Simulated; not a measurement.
# AlAs (F-43m): ε0 against volume, fitted and tested on a withheld row

System: AlAs (F-43m), 1 Al and 1 As in the cell. From the study “Phonons of AlAs (F-43m) against volume”.

Method: DFT PBE, scalar-relativistic, plane waves, PAW; PAW set soft_1. Settings shared by all rows: cutoff 420 eV. Only the zone centre was solved, so an instability at another wavevector cannot show here.

Each row is one cell with its response, relaxed at fixed volume as far as symmetry leaves anything free; energies are extrapolated to zero smearing, and E0 is that at rest; shape and atoms are relaxed in each cell where symmetry leaves them free.

The table, with one value held back:

```csv
volume (Å³/atom),ε0
21.143,10.668
21.613,10.817
22.083,?
22.553,11.159
23.023,11.352
23.257,11.455
23.492,11.562
23.962,11.790
24.432,12.037
24.902,12.306
```

Fit the rows given and predict the ε0 at volume = 22.083 Å³/atom.

**Law.** No simple law fixes how ε0 follows the volume; over a few percent its logarithm is smooth, so a cubic in u = ln(V/23.257) is fitted. In symbols, ln ε0 = c0 + c1 u + c2 u² + c3 u³.

**Fit.** Least squares on 9 rows gives c0 = 2.43839, c1 = 0.90867, c2 = 1.90317 and c3 = 2.18814.

```csv
volume (Å³/atom),ln ε0,computed,fit,computed − fit
21.143,2.3672,10.668,10.6673,0.0007
21.613,2.3811,10.817,10.8172,-0.0002
22.553,2.4122,11.159,11.1584,0.0006
23.023,2.4294,11.352,11.3520,0.0000
23.257,2.4384,11.455,11.4546,0.0004
23.492,2.4477,11.562,11.5620,0.0000
23.962,2.4673,11.790,11.7903,-0.0003
24.432,2.4880,12.037,12.0379,-0.0009
24.902,2.5101,12.306,12.3059,0.0001
```

At u = 0 the slope d ln ε0 / d ln V is 0.909, so ε0 rises as the cell expands.

**Prediction.** At volume = 22.083 Å³/atom, the fit gives ln ε0 = 2.3961, so the law predicts 10.9805. The computed value is 10.980, within one unit of its last digit of the prediction. The row lies between fitted rows, so this is an interpolation.

Wall times in the study that this comes from, which may hold more runs than are used here (PBE, AlAs, 2 atoms, cutoff 420 eV), all on 4 threads of Arm Neoverse V1, shared host:

| run | k-mesh | runs | wall time |
| --- | --- | --- | --- |
| cell relaxation | 8×8×8 | 1 | 2.7 s |
| cell relaxation | 12×12×12 | 1 | 2.9 s |
| DFPT phonons and Raman tensors | 12×12×12 | 1 | 2.2 min |
| SCF | 12×12×12 | 9 | 1.1 to 1.2 s each |
| DFPT phonons | 12×12×12 | 9 | 34 to 39 s each |

[Logs are printed without paths, hosts, clocks, repeated set-up lines and the standing remarks that a program may print on its own settings, such as how far it seeks lower states.]

[Hosts, paths, dates, database ids (printed as entryN), source tags and the programs' standing remarks are cut or masked in the printed files.]
